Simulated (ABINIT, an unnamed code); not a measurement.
Two runs on NaI (Fm-3m).

It takes space group Fm-3m (No. 225, cubic). The conventional cell has a = 6.473 Å, b = 6.473 Å, c = 6.473 Å, α = 90.00°, β = 90.00°, γ = 90.00°. Nearest to Na lie 6 I at 3.24 Å. I has 6 Na at 3.24 Å nearest. Farther neighbours and most contacts between anions are not listed.

```xyz
2
Lattice="0.0000 3.2364 3.2364 3.2364 0.0000 3.2364 3.2364 3.2364 0.0000" Properties=species:S:1:pos:R:3 pbc="T T T"
Na    0.0000    0.0000    0.0000
I     3.2364    3.2364    3.2364
```

The cell and positions come from the Crystallography Open Database and are kept as given unless a step says otherwise. Spin-orbit coupling is left out unless a run names it.

The first (ABINIT, G0W0 on PBE, norm-conserving files, 4×4×4 mesh, 70 bands, screening to 114.3 eV, Godby-Needs plasmon pole) moved the gap on the mesh from 3.64 eV to 5.43 eV.

**Question.** What gap does the second give (unnamed code, G0W0 on PBE, norm-conserving files, 4×4×4 mesh, 70 bands, screening to 114.29 eV, contour deformation)?

5.43 eV, that is −0.0004 eV from the first. These two treatments agree here; that need not hold for other pole counts or grids.

In the G0W0 run levels were corrected at 1 k point alone, so a gap called «on the mesh» is the least over those, and an edge elsewhere would be missed.

The many-body steps are scalar-relativistic: spin-orbit coupling is not in them.

Wall times in the study that this comes from, which may hold more runs than are used here (PBE, NaI, 2 atoms), on shared hosts:

| program | run | k-mesh | cutoff | bands | empty bands | screening cutoff | frequencies | hardware | wall time |
| --- | --- | --- | --- | --- | --- | --- | --- | --- | --- |
| unnamed code | G0W0 | 4×4×4 | 1034 eV | – | 62 | 114.3 eV | contour deformation | 4 threads of Intel Xeon Platinum 8375C at 2.90GHz (Ice Lake) | 4.5 s |

Each time is that of one step. Some steps read the files of earlier runs, which need not all be listed here.

[Paths, hosts, dates, memory and timing lines, banners, echoed tables and standing remarks are left out of the program output.]

[Logs are printed without paths, hosts, clocks, repeated set-up lines and the standing remarks that a program may print on its own settings, such as how far it seeks lower states.]

[Runs of the session that timed out or met a known fault of the program may be left out.]

[Hosts, paths, dates, database ids (printed as entryN), source tags and the programs' standing remarks are cut or masked in the printed files.]

[G0W0 gaps are taken among the corrected bands and points alone; a level outside them can change the order at an edge.]

[Where the unnamed code stands beside ABINIT at settings called matched, ABINIT's density can come from a denser mesh and the files from another edition; pairs whose starting gaps differed by over 0.03 eV were left out, so agreement reads better than it is.]
